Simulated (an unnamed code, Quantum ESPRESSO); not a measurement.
# LiBH4 (F-43m): zone-centre phonons

Wanted: the vibrations of LiBH4 (F-43m) at Γ, by two programs.

Program: Quantum ESPRESSO 7.5. Level of theory: DFT LDA, scalar-relativistic, plane waves, GBRV ultrasoft pseudopotentials. Results are calculated unless marked as measured.

Report form: the programs' logs are mostly left out.

## 1. The starting structure

The structure is cubic, space group F-43m (No. 216). The conventional cell has a = 5.711 Å, b = 5.711 Å, c = 5.711 Å, α = 90.00°, β = 90.00°, γ = 90.00°. Li has 12 H at 2.37 Å nearest. Nearest to B lie 4 H at 1.22 Å. H has 1 B at 1.22 Å nearest. Farther neighbours are not listed.

## 2. A first look

A cheap run with smearing and empty bands tells whether the crystal has a gap, which decides between fixed occupations and smearing later on.

Contents of probe.in:

```
&CONTROL
  calculation = 'scf'
  prefix      = 'x'
  outdir      = './tmp'
  pseudo_dir  = './pseudo'
  tprnfor     = .true.
  tstress     = .true.
  verbosity   = 'high'
/
&SYSTEM
  ibrav       = 0
  nat         = 6
  ntyp        = 3
  ecutwfc     = 45.0
  ecutrho     = 270.0
  occupations = 'smearing'
  smearing    = 'gaussian'
  degauss     = 0.01
/
&ELECTRONS
  conv_thr         = 1.0d-07
  mixing_beta      = 0.7
  electron_maxstep = 100
/
ATOMIC_SPECIES
 Li      6.9400  Li.upf
 B      10.8100  B.upf
 H       1.0080  H.upf
CELL_PARAMETERS angstrom
    -2.855319000    0.000000000    2.855319000
     0.000000000    2.855319000    2.855319000
    -2.855319000    2.855319000    0.000000000
ATOMIC_POSITIONS crystal
 Li     0.000000000   0.000000000   0.000000000
 B      0.500000000   0.500000000   0.500000000
 H      0.376786670   0.376786670   0.869639990
 H      0.869639990   0.376786670   0.376786670
 H      0.376786670   0.869639990   0.376786670
 H      0.376786670   0.376786670   0.376786670
K_POINTS automatic
 6 6 6 0 0 0
```

The run is started by

```
> OMP_NUM_THREADS=1 mpirun -n 2 pw.x -nk 2 -in probe.in > probe.out
```

Hardware: 2 MPI ranks of Intel Xeon Platinum 8488C (Sapphire Rapids), shared host.

Numbers from this step:

- volume per atom: 7.760 Å³
- pressure: -1.492 GPa
- gap on the k-mesh: 5.857 eV

A gap of 5.9 eV opens on this mesh, so the crystal is taken as an insulator; the start stands at -1.5 GPa.

## 3. Relaxing the cell and atoms

The harmonic expansion starts where the forces on the atoms vanish, and stress shifts the frequencies, so cell and atoms are relaxed with tight thresholds.

Contents of relax.in:

```
&CONTROL
  calculation   = 'vc-relax'
  prefix        = 'x'
  outdir        = './tmp'
  pseudo_dir    = './pseudo'
  tprnfor       = .true.
  tstress       = .true.
  forc_conv_thr = 2.0d-05
  etot_conv_thr = 1.0d-07
  nstep         = 40
/
&SYSTEM
  ibrav       = 0
  nat         = 6
  ntyp        = 3
  ecutwfc     = 45.0
  ecutrho     = 270.0
  occupations = 'fixed'
  nbnd        = 7
/
&ELECTRONS
  conv_thr         = 1.0d-11
  mixing_beta      = 0.7
  electron_maxstep = 100
/
&IONS
/
&CELL
  press_conv_thr = 0.1
/
ATOMIC_SPECIES
 Li      6.9400  Li.upf
 B      10.8100  B.upf
 H       1.0080  H.upf
CELL_PARAMETERS angstrom
    -2.855319000    0.000000000    2.855319000
     0.000000000    2.855319000    2.855319000
    -2.855319000    2.855319000    0.000000000
ATOMIC_POSITIONS crystal
 Li     0.000000000   0.000000000   0.000000000
 B      0.500000000   0.500000000   0.500000000
 H      0.376786670   0.376786670   0.869639990
 H      0.869639990   0.376786670   0.376786670
 H      0.376786670   0.869639990   0.376786670
 H      0.376786670   0.376786670   0.376786670
K_POINTS automatic
 6 6 6 0 0 0
```

The run is started by

```
> OMP_NUM_THREADS=1 mpirun -n 2 pw.x -nk 2 -in relax.in > relax.out
```

Step by step:

```tsv
step	energy less that of the first step (eV)	largest force (eV/Å)	pressure (GPa)	volume (Å³)
1	0.0000	0.1816	-1.49	46.56
2	-0.0058	0.1571	-1.45	46.20
3	-0.0133	0.1298	-1.32	45.68
4	-0.0224	0.0983	-1.06	44.89
5	-0.0316	0.0554	-0.58	43.74
6	-0.0351	0.0020	0.10	42.39
7	-0.0352	0.0026	0.01	42.51
8	-0.0352	0.0009	0.01	42.51
9	-0.0352	0.0004	0.00	42.51
10	-0.0347	0.0006	0.01	42.51
```

```tsv
conventional cell, symmetrised	before	after	change
a (Å)	5.711	5.540	-3.0 %
b (Å)	5.711	5.540	-3.0 %
c (Å)	5.711	5.540	-3.0 %
volume (Å³/atom)	7.76	7.09	-8.7 %
```

The atoms that moved most (Å, as changes of fractional coordinates times the final cell):

```tsv
atom	dx	dy	dz	length
H4	-0.022	-0.022	0.022	0.038
H5	0.022	0.022	0.022	0.038
H3	-0.022	0.022	-0.022	0.038
H6	0.022	-0.022	-0.022	0.038
```

The last row of the table of steps is pw.x's closing run on a basis chosen anew for the final cell, so its energy can jump.

Numbers from this step:

* volume per atom: 7.085 Å³
* pressure: 0.01200 GPa
* gap on the k-mesh: 5.615 eV

The volume changes by -8.7 % from the cell with which this run began.

## 4. Self-consistent run for the response

Perturbation theory inherits every error of the wavefunctions, so the threshold is set near the limit of the arithmetic. With a gap, occupations are fixed, which also allows the response to an electric field.

Contents of scf.in:

```
&CONTROL
  calculation = 'scf'
  prefix      = 'x'
  outdir      = './tmp'
  pseudo_dir  = './pseudo'
  tprnfor     = .true.
  tstress     = .true.
/
&SYSTEM
  ibrav       = 0
  nat         = 6
  ntyp        = 3
  ecutwfc     = 45.0
  ecutrho     = 270.0
  occupations = 'fixed'
  nbnd        = 7
/
&ELECTRONS
  conv_thr         = 1.0d-12
  mixing_beta      = 0.7
  electron_maxstep = 100
/
ATOMIC_SPECIES
 Li      6.9400  Li.upf
 B      10.8100  B.upf
 H       1.0080  H.upf
CELL_PARAMETERS angstrom
    -2.770048735    0.000000000    2.770048735
     0.000000000    2.770048735    2.770048735
    -2.770048735    2.770048735    0.000000000
ATOMIC_POSITIONS crystal
 Li     0.000000000   0.000000000   0.000000000
 B      0.500000000   0.500000000   0.500000000
 H      0.372840966   0.372840966   0.881477103
 H      0.881477103   0.372840966   0.372840966
 H      0.372840966   0.881477103   0.372840966
 H      0.372840966   0.372840966   0.372840966
K_POINTS automatic
 8 8 8 0 0 0
```

The run is started by

```
> OMP_NUM_THREADS=1 mpirun -n 2 pw.x -nk 2 -in scf.in > scf.out
```

Numbers from this step:

| Property | Result |
| --- | --- |
| pressure | 0.01100 GPa |

The cell stands at 0.011 GPa, close enough for phonons.

## 5. Linear response at Γ

At q = 0 one unit cell holds all displacements; symmetry groups them into irreducible representations that are solved one by one. The response to a field gives ε∞ and the Born charges, which polar modes need.

Contents of ph.in:

```
phonons
&INPUTPH
  prefix = 'x'
  outdir = './tmp'
  fildyn = 'g.dyn'
  tr2_ph = 1.0d-18
  epsil  = .true.
/
0.000000000 0.000000000 0.000000000
```

The run is started by

```
> OMP_NUM_THREADS=1 mpirun -n 2 ph.x -nk 2 -in ph.in > ph.out
```

Numbers from this step:

- miss of the charge sum rule: 0.005920 e
- largest acoustic frequency at the zone centre before the sum rule: 1.45 cm⁻¹
- highest optical zone-centre mode (no LO-TO term): 2472 cm⁻¹
- lowest optical zone-centre mode: -352.4 cm⁻¹
- mean high-frequency dielectric constant: 3.290
- largest Born charge in size (third of the trace): 1.177 e

Optical modes; normalised displacements of the dynamical-matrix file. Modes at Γ, with each element's share of the kinetic energy (negative means imaginary):

```tsv
mode	frequency (cm⁻¹)	symmetry	Li %	B %	H %
1	-352.4	T1	0	0	100
2	-352.4	T1	0	0	100
3	-352.4	T1	0	0	100
4	-21.7	T2	97	2	1
5	-21.7	T2	97	2	1
6	-21.7	T2	97	2	1
7	1052.9	T2	0	16	84
8	1052.9	T2	0	16	84
9	1052.9	T2	0	16	84
10	1215.7	E	0	0	100
11	1215.7	E	0	0	100
12	2420.4	A1	0	0	100
13	2471.7	T2	0	10	90
14	2471.7	T2	0	10	90
15	2471.7	T2	0	10	90
```

Displacements in mode 3 (-352.4 cm⁻¹), the largest set to 1:
```
Li1  0.00  0.00  0.00
B2   0.00  0.00  0.00
H3  -0.99 -1.00 -0.01
H4   0.99 -0.14  0.85
H5  -0.15  1.00 -0.85
H6   0.15  0.14  0.01
```

Displacements in mode 15 (2471.7 cm⁻¹), the largest set to 1:
```
Li1  0.00  0.00  0.00
B2  -0.17 -0.07 -0.12
H3   0.60 -0.65  0.61
H4   0.31  0.33 -0.37
H5   0.98  1.00  0.99
H6  -0.07  0.01  0.00
```

Born charge (rows field, columns displacement), before the sum rule (e), principal values of the symmetric part by kind of site:

```tsv
atom	atoms with these values	low	middle	high	mean
Li1	1	1.18	1.18	1.18	1.18
B2	1	-0.21	-0.21	-0.21	-0.21
H3	4	-0.44	-0.15	-0.15	-0.24
```

In full for B2:

```
-0.21  0.00  0.00
 0.00 -0.21  0.00
 0.00  0.00 -0.21
```

High-frequency dielectric tensor:

```
3.29 0.00 0.00
0.00 3.29 0.00
0.00 0.00 3.29
```

The acoustic modes at Γ come out as far as 1.4 cm⁻¹ from zero, where they should vanish, a small numerical error; the Born charges miss their sum rule by 0.0059 e, which is good. The lowest optical mode is imaginary, 352i cm⁻¹, an instability at this level and on this k mesh.

## 6. Zone-centre analysis

A rigid shift of the crystal must cost nothing, but grids and finite bases break this; the acoustic sum rule is imposed before the matrix is diagonalised again. With Born charges the intensities follow; a static dielectric tensor has no meaning with imaginary modes.

Contents of dynmat.in:

```
&INPUT
  fildyn = 'g.dyn'
  asr    = 'simple'
  lperm  = .true.
/
```

The run is started by

```
> dynmat.x -in dynmat.in > dynmat.out
```

Numbers from this step:

```yaml
lowest_optical_zone_centre_mode: -352.5 cm⁻¹
```

Zone-centre frequencies as printed; negative means imaginary. Modes:

```tsv
mode	frequency (cm⁻¹)
1	-352.5
2	-352.5
3	-352.5
4	-12.69
5	-12.69
6	-12.69
7	0
8	0
9	0
10	1053
11	1053
12	1053
13	1216
14	1216
15	2420
16	2472
17	2472
18	2472
```

Degenerate modes summed, no LO-TO term; imaginary modes left out. Lines of the infrared spectrum (strongest = 100):

```tsv
position (cm⁻¹)	lines merged	label	IR intensity, relative
1053	3	T2	11
1216	2	E	0.0
2420	1	A1	0.0
2472	3	T2	100
```

The rule also moves an optical mode by 9.0 cm⁻¹.

## 7. Sum rules set otherwise (asr crystal)

The rule can be imposed in more than one way; the choices should agree where the raw error is small.

Contents of dynmat.in:

```
&INPUT
  fildyn = 'g.dyn'
  asr    = 'crystal'
  lperm  = .true.
/
```

The run is started by

```
> dynmat.x -in dynmat.in > dynmat.out
```

Read from the output:

```yaml
lowest_optical_zone_centre_mode: -352.4 cm⁻¹
```

Zone-centre frequencies as printed; negative means imaginary. Modes:

```tsv
mode	frequency (cm⁻¹)
1	-352.4
2	-352.4
3	-352.4
4	-22.51
5	-22.51
6	-22.51
7	0
8	0
9	0
10	1053
11	1053
12	1053
13	1216
14	1216
15	2420
16	2472
17	2472
18	2472
```

Against the first rule no mode moves by more than 9.9 cm⁻¹.

## 8. Sum rules set otherwise: a sum rule for molecules or wires on a crystal

This rule also removes rotations, which suits wires and not a crystal; it is tried to see the harm.

Contents of dynmat.in:

```
&INPUT
  fildyn = 'g.dyn'
  asr    = 'one-dim'
  lperm  = .true.
/
```

The run is started by

```
> dynmat.x -in dynmat.in > dynmat.out
```

The program raised no error, yet the settings are not those of a careful run.

The fault: a sum rule for molecules or wires on a crystal; 1 optical mode is projected out to zero frequency, as if it were a rotation.

For a crystal the rule has to be 'simple' or 'crystal'.

Zone-centre frequencies as printed; negative means imaginary. Modes:

```tsv
mode	frequency (cm⁻¹)
1	-352.4
2	-352.4
3	-276.7
4	-22.51
5	-22.51
6	0
7	0
8	0
9	0
10	1043
11	1053
12	1053
13	1216
14	1216
15	2420
16	2472
17	2472
18	2474
```

## 9. Modes along a direction of q (1 0 0)

A longitudinal polar mode sets up a macroscopic field that stiffens it; the term hangs on the direction from which q goes to zero.

Contents of dynmat.in:

```
&INPUT
  fildyn = 'g.dyn'
  asr    = 'simple'
  q(1)   = 1.0
  q(2)   = 0.0
  q(3)   = 0.0
/
```

The run is started by

```
> dynmat.x -in dynmat.in > dynmat.out
```

Read from the output:

* highest mode moved by the LO-TO term: 2486 cm⁻¹

Zone-centre frequencies as printed; negative means imaginary. Modes:

```tsv
mode	frequency (cm⁻¹)
1	-352.5
2	-352.5
3	-352.5
4	-12.69
5	-12.69
6	0
7	0
8	0
9	316.8
10	1053
11	1053
12	1057
13	1216
14	1216
15	2420
16	2472
17	2472
18	2486
```

The field moves 3 modes; the highest of them now lies at 2486 cm⁻¹, where the highest that moved away lay at 2472.

## 10. The same in the unnamed code

The same cell goes through another code, with its own cutoff. It uses its own PAW datasets, so the potentials differ. Its k mesh is centred on Γ.

This step: DFT LDA, scalar-relativistic, plane waves, PAW (unnamed code).

Contents of input.yaml:

```yaml
crystal:
  lattice:
    - [-2.770048735, 0.0, 2.770048735]
    - [0.0, 2.770048735, 2.770048735]
    - [-2.770048735, 2.770048735, 0.0]
  atoms:
    - { symbol: Li, position: [0.0, 0.0, 0.0] }
    - { symbol: B, position: [0.5, 0.5, 0.5] }
    - { symbol: H, position: [0.3728409656, 0.3728409656, 0.8814771032] }
    - { symbol: H, position: [0.8814771032, 0.3728409656, 0.3728409656] }
    - { symbol: H, position: [0.3728409656, 0.8814771032, 0.3728409656] }
    - { symbol: H, position: [0.3728409656, 0.3728409656, 0.3728409656] }
kpoints:
  mp_grid: { grid: [8, 8, 8] }
hamiltonian:
  xc: lda
scf:
  occupations: { method: fixed }
output:
  eigenvalues: true
phonons:
  method: dfpt
  dielectric: true
  rigid_motions: translations
```

The run is started by

```
> dft run input.yaml --threads 2 --pin off --max-ram 4096MiB --backend cpu --events-out ev --progress --plain --runs-dir out
```

It took 17 s on 2 threads; peak memory 0.56 GiB; 32 s of CPU time.

This step gave:

```
gap on the k-mesh                                : 5.619 eV
sum-rule residual before enforcement             : 1.63e-5 eV/Å²
miss of the charge sum rule                      : 2.50e-5 e
highest optical zone-centre mode (no LO-TO term) : 2455 cm⁻¹
lowest optical zone-centre mode                  : -336.8 cm⁻¹
mean high-frequency dielectric constant          : 3.289
largest Born charge in size (third of the trace) : 1.182 e
highest mode moved by the LO-TO term             : 2470 cm⁻¹
```

Transverse modes; imaginary modes left out. Lines of the infrared spectrum (strongest = 100):

```tsv
position (cm⁻¹)	label	IR intensity ((D/Å)²/amu), degenerate modes summed, relative
1060	T2	11
1220	E	0.0
2408	A1	0.0
2455	T2	100
```

## 11. Side by side: QE GBRV and the unnamed code, PAW

Numbers from this step:

| Item | Value |
| --- | --- |
| root-mean-square difference | 12.27 cm⁻¹ |
| largest difference | 16.6 cm⁻¹ |

The 12 of 15 modes that differ most. Frequencies side by side:

```tsv
q (reciprocal lattice)	mode	QE GBRV (cm⁻¹)	unnamed code, PAW (cm⁻¹)
0 0 0	1	-352.5	-336.8
0 0 0	2	-352.5	-336.8
0 0 0	3	-352.5	-336.8
0 0 0	4	-12.69	-23.61
0 0 0	5	-12.69	-23.61
0 0 0	6	-12.69	-23.61
0 0 0	10	1053	1060
0 0 0	11	1053	1060
0 0 0	15	2420	2408
0 0 0	16	2472	2455
0 0 0	17	2472	2455
0 0 0	18	2472	2455
```

The two runs side by side. Further quantities:

```tsv
quantity	QE GBRV	unnamed code, PAW
mean ε∞	3.29	3.289
largest Born charge in size (e; the first before, the second after the charge sum rule)	1.177	1.182
```

At the zone centre the largest difference (acoustic modes at Γ apart) is 0.7 % of the highest mode.

## 12. Summary of results

| Quantity | Value |
| --- | --- |
| space group after relaxation | F-43m |
| volume per atom | 7.09 Å³ |
| gap on the k-mesh | 5.62 eV |
| highest optical zone-centre mode (no LO-TO term) | 2472 cm⁻¹ |
| lowest optical zone-centre mode | -352.5 cm⁻¹ |
| highest mode moved by the LO-TO term | 2486 cm⁻¹ |
| mean high-frequency dielectric constant | 3.29 |
| largest Born charge in size (third of the trace) | 1.18 e |
| imaginary optical modes at the zone centre (no q mesh in this session) | yes |
| largest difference from the unnamed code, PAW | 16.6 cm⁻¹ |

At the LDA level the optical modes of LiBH4 (F-43m) at the zone centre (no LO-TO term) run from 352i to 2472 cm⁻¹, so the structure is a saddle point, with 6 modes beyond 10i cm⁻¹ there. Along the directions run, the highest mode that the macroscopic field moves lies at 2486 cm⁻¹. Of the 15 optical modes, 3 are silent, 9 are both infrared and Raman active and 3 are Raman active alone. QE GBRV and the unnamed code, PAW differ by 12.3 cm⁻¹ in the root mean square and by 16.6 cm⁻¹ at most, 0.7 % of the highest mode compared (acoustic modes at Γ left out); the two use different potentials, and the cell was not relaxed for the second set. These are harmonic frequencies at zero temperature: anharmonic shifts and linewidths and thermal expansion are left out. The LDA runs differ in the fit of the correlation energy, Perdew-Zunger in some and Perdew-Wang in others. The structure comes from a database and need not be the phase that is stable at ambient conditions.

[Host names and launcher messages were left out of these logs when they were recorded.]

[Logs are printed without paths, hosts, clocks, repeated set-up lines and the standing remarks that a program may print on its own settings, such as how far it seeks lower states.]

[Hosts, paths, dates, database ids (printed as entryN), source tags and the programs' standing remarks are cut or masked in the printed files.]
